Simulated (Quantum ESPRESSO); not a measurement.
**MnSb: orders under volume**

Wanted: the trend of the moments of MnSb with volume.

Main program and level: Quantum ESPRESSO 7.5; PBE; plane waves with GBRV 1.5 PBE potentials, no spin-orbit coupling.

Report form: the programs' logs are mostly left out.

## 1. The starting structure

Symmetry: P6_3/mmc, No. 194, hexagonal system. The conventional cell has a = 4.140 Å, b = 4.140 Å, c = 5.790 Å, α = 90.00°, β = 90.00°, γ = 120.00°. Mn has 6 Sb at 2.79 Å and 2 Mn at 2.90 Å nearest. Sb has 6 Mn at 2.79 Å nearest. Farther neighbours are not listed.

The cell comes from the Crystallography Open Database.

## 2. Volume 0.92, ferro ++

All lengths scale alike; the factor is that of the volume. Atoms keep their fractional places. Seeded atoms are those given a starting moment.

pw.in reads:

```
&CONTROL
  calculation = 'scf'
  prefix = 'pwscf'
  outdir = './tmp'
  pseudo_dir = './pseudo'
  disk_io = 'nowf'
  tprnfor = .true.
  tstress = .true.
/
&SYSTEM
  ibrav = 0
  nat = 4
  ntyp = 2
  ecutwfc = 40
  ecutrho = 280
  nbnd = 43
  occupations = 'smearing'
  smearing = 'fd'
  degauss = 0.00367493
  nspin = 2
  starting_magnetization(1) = 0.2333
  starting_magnetization(2) = 0
/
&ELECTRONS
  conv_thr = 8d-09
  electron_maxstep = 150
  mixing_beta = 0.3
/
ATOMIC_SPECIES
Mn     54.9380 mn_pbe_v1.5.uspp.F.UPF
Sb    121.7600 sb_pbe_v1.4.uspp.F.UPF
CELL_PARAMETERS bohr
   7.6090157656    0.0000000000    0.0000000000
  -3.8045078828    6.5896009508    0.0000000000
   0.0000000000    0.0000000000   10.6415945127
ATOMIC_POSITIONS crystal
Mn      0.0000000000    0.0000000000    0.0000000000
Mn      0.0000000000    0.0000000000    0.5000000000
Sb      0.3333333333    0.6666666667    0.2500000000
Sb      0.6666666667    0.3333333333    0.7500000000
K_POINTS automatic
8 8 8 0 0 0
```

Run with:

```sh
OMP_NUM_THREADS=1 mpirun -n 2 pw.x -nk 2 -in pw.in > pw.out
```

The job ended after 49 s (2 MPI ranks of AMD EPYC 9R45, shared host; peak memory 0.45 GiB; 97 s of CPU time).

Spin moment in the atom's sphere by atom:

```tsv
atom	spin moment in the atom's sphere (μB)
Mn1	3.17
Mn2	3.17
Sb3	-0.11
Sb4	-0.11
```

Numbers from this step:

* smearing term TS: 0.02199 eV
* pressure: 2.055 GPa
* magnetization: 6.221 μB
* absolute magnetization: 7.022 μB
* final state: ferromagnetic

## 3. Volume 0.92, antiferro +-

pw.in: that of step 2 with these lines changed.

```diff
@@ -12,6 +12,6 @@
   nat = 4
-  ntyp = 2
+  ntyp = 3
   ecutwfc = 40
   ecutrho = 280
-  nbnd = 43
+  nbnd = 39
   occupations = 'smearing'
@@ -21,3 +21,4 @@
   starting_magnetization(1) = 0.2333
-  starting_magnetization(2) = 0
+  starting_magnetization(2) = -0.2333
+  starting_magnetization(3) = 0
 /
@@ -29,3 +30,4 @@
 ATOMIC_SPECIES
-Mn     54.9380 mn_pbe_v1.5.uspp.F.UPF
+Mn1    54.9380 mn_pbe_v1.5.uspp.F.UPF
+Mn2    54.9380 mn_pbe_v1.5.uspp.F.UPF
 Sb    121.7600 sb_pbe_v1.4.uspp.F.UPF
@@ -36,4 +38,4 @@
 ATOMIC_POSITIONS crystal
-Mn      0.0000000000    0.0000000000    0.0000000000
-Mn      0.0000000000    0.0000000000    0.5000000000
+Mn1     0.0000000000    0.0000000000    0.0000000000
+Mn2     0.0000000000    0.0000000000    0.5000000000
 Sb      0.3333333333    0.6666666667    0.2500000000
```

Wall time 65 s (2 MPI ranks); peak memory 0.48 GiB.

Spin moment in the atom's sphere by atom:

```tsv
atom	spin moment in the atom's sphere (μB)
Mn1	3.09
Mn2	-3.09
Sb3	0.00
Sb4	0.00
```

Numbers from this step:

```yaml
smearing_term_ts: 0.03472 eV
pressure: 1.686 GPa
magnetization: 0 μB
absolute_magnetization: 6.734 μB
final_state: antiferromagnetic
```

## 4. Volume 0.92, no spin polarisation

pw.in reads:

```
&CONTROL
  calculation = 'scf'
  prefix = 'pwscf'
  outdir = './tmp'
  pseudo_dir = './pseudo'
  disk_io = 'nowf'
  tprnfor = .true.
  tstress = .true.
/
&SYSTEM
  ibrav = 0
  nat = 4
  ntyp = 2
  ecutwfc = 40
  ecutrho = 280
  nbnd = 39
  occupations = 'smearing'
  smearing = 'fd'
  degauss = 0.00367493
/
&ELECTRONS
  conv_thr = 8d-09
  electron_maxstep = 150
  mixing_beta = 0.3
/
ATOMIC_SPECIES
Mn     54.9380 mn_pbe_v1.5.uspp.F.UPF
Sb    121.7600 sb_pbe_v1.4.uspp.F.UPF
CELL_PARAMETERS bohr
   7.6090157656    0.0000000000    0.0000000000
  -3.8045078828    6.5896009508    0.0000000000
   0.0000000000    0.0000000000   10.6415945127
ATOMIC_POSITIONS crystal
Mn      0.0000000000    0.0000000000    0.0000000000
Mn      0.0000000000    0.0000000000    0.5000000000
Sb      0.3333333333    0.6666666667    0.2500000000
Sb      0.6666666667    0.3333333333    0.7500000000
K_POINTS automatic
8 8 8 0 0 0
```

Elapsed: 24 s, on 2 MPI ranks; peak memory 0.34 GiB; 48 s of CPU time.

Numbers from this step:

```yaml
smearing_term_ts: 0.08176 eV
pressure: -10.95 GPa
final_state: non-magnetic (no spin polarisation)
```

## 5. Volume 1.08, ferro ++

pw.in: that of step 4 with these lines changed.

```diff
@@ -15,3 +15,3 @@
   ecutrho = 280
-  nbnd = 39
+  nbnd = 43
   occupations = 'smearing'
@@ -19,2 +19,5 @@
   degauss = 0.00367493
+  nspin = 2
+  starting_magnetization(1) = 0.2333
+  starting_magnetization(2) = 0
 /
@@ -29,5 +32,5 @@
 CELL_PARAMETERS bohr
-   7.6090157656    0.0000000000    0.0000000000
-  -3.8045078828    6.5896009508    0.0000000000
-   0.0000000000    0.0000000000   10.6415945127
+   8.0267633678    0.0000000000    0.0000000000
+  -4.0133816839    6.9513809867    0.0000000000
+   0.0000000000    0.0000000000   11.2258357245
 ATOMIC_POSITIONS crystal
```

Wall time 60 s (2 MPI ranks); peak memory 0.45 GiB.

Numbers from this step:

- smearing term TS: 0.01922 eV
- pressure: -5.81 GPa
- magnetization: 7.146 μB
- absolute magnetization: 8.134 μB
- final state: ferromagnetic
- largest moment: 3.685 μB

## 6. A faulty input

One input was spoiled on purpose, to see how the program answers.

pw.in: that of step 5 with these lines changed.

```diff
@@ -13,3 +13,3 @@
   ntyp = 2
-  ecutwfc = 40
+  ecutwfc = 12
   ecutrho = 280
@@ -25,3 +25,3 @@
   conv_thr = 8d-09
-  electron_maxstep = 150
+  electron_maxstep = 60
   mixing_beta = 0.3
@@ -31,6 +31,6 @@
 Sb    121.7600 sb_pbe_v1.4.uspp.F.UPF
-CELL_PARAMETERS bohr
-   8.0267633678    0.0000000000    0.0000000000
-  -4.0133816839    6.9513809867    0.0000000000
-   0.0000000000    0.0000000000   11.2258357245
+CELL_PARAMETERS angstrom
+   4.1400000000    0.0000000000    0.0000000000
+  -2.0700000000    3.5853451717    0.0000000000
+   0.0000000000    0.0000000000    5.7900000000
 ATOMIC_POSITIONS crystal
```

Wall time 28 s (2 MPI ranks); peak memory 0.31 GiB.

The run converged, but its input is faulty, so its numbers are not to be trusted.

The fault in the input: a cutoff far too low.

Side by side:

```tsv
quantity	this run	same start on sound input	difference
largest moment (μB)	1.7575	3.4550	-1.70
magnetization (μB)	3.626	6.735	-3.11
absolute magnetization (μB)	3.821	7.638	-3.82
```

One result that differs is the absolute magnetization, 3.82 μB against 7.64 μB.

## 7. All points

The runs not shown differ from these in the moved quantity alone.

States, by row:

```tsv
volume	ferro ++	antiferro +-	no spin polarisation
0.92	ferromagnetic	antiferromagnetic	non-magnetic
0.96	ferromagnetic	antiferromagnetic	non-magnetic
1	ferromagnetic	antiferromagnetic	non-magnetic
1.04	ferromagnetic	antiferromagnetic	non-magnetic
1.08	ferromagnetic	antiferromagnetic	non-magnetic
```

Largest site moment against volume:

```tsv
volume (factor)	ferro ++ (μB)	antiferro +- (μB)
0.9200	3.17	3.09
0.9600	3.33	3.26
1.0000	3.45	3.40
1.0400	3.57	3.53
1.0800	3.69	3.64
```

Table of energy less that of the parallel start by volume; values in meV a seeded atom:

```tsv
volume (factor)	antiferro +-	no spin polarisation
0.9200	104	744
0.9600	110	886
1.0000	114	1028
1.0400	118	1167
1.0800	121	1304
```

The energy over the lowest by volume; values in meV an atom:

```tsv
volume (factor)	ferro ++	antiferro +-	no spin polarisation
0.9200	4.63	56.7	376
0.9600	0	54.8	443
1.0000	8.60	65.6	522
1.0400	28.0	86.8	612
1.0800	55.6	116	708
```

## 8. Results

* moment, parallel start: 3.17 to 3.69 μB
* states met from these starts: antiferromagnetic and ferromagnetic

The moment of the parallel start goes from 3.17 μB at 0.92 to 3.69 μB at 1.08. The net moment of the cell goes from 6.22 to 7.15 μB. The radius of the spheres follows the nearest distance, so part of the change of the site moments is the spheres'. The largest moment of the start antiferro +- lies between 3.09 and 3.64 μB. The start antiferro +- lies over the parallel one at every finished point, by 104 to 121 meV a seeded atom.

[Logs and program files are shortened in this print: banners, set-up blocks, solver, clock and traceback lines can be left out without a mark of their own.]

[Logs are printed without paths, hosts, clocks, repeated set-up lines and the standing remarks that a program may print on its own settings, such as how far it seeks lower states.]

[Hosts, paths, dates, database ids (printed as entryN), source tags and the programs' standing remarks are cut or masked in the printed files.]

[Where a cell is said to come from a database of computed structures, the database is the Materials Project.]
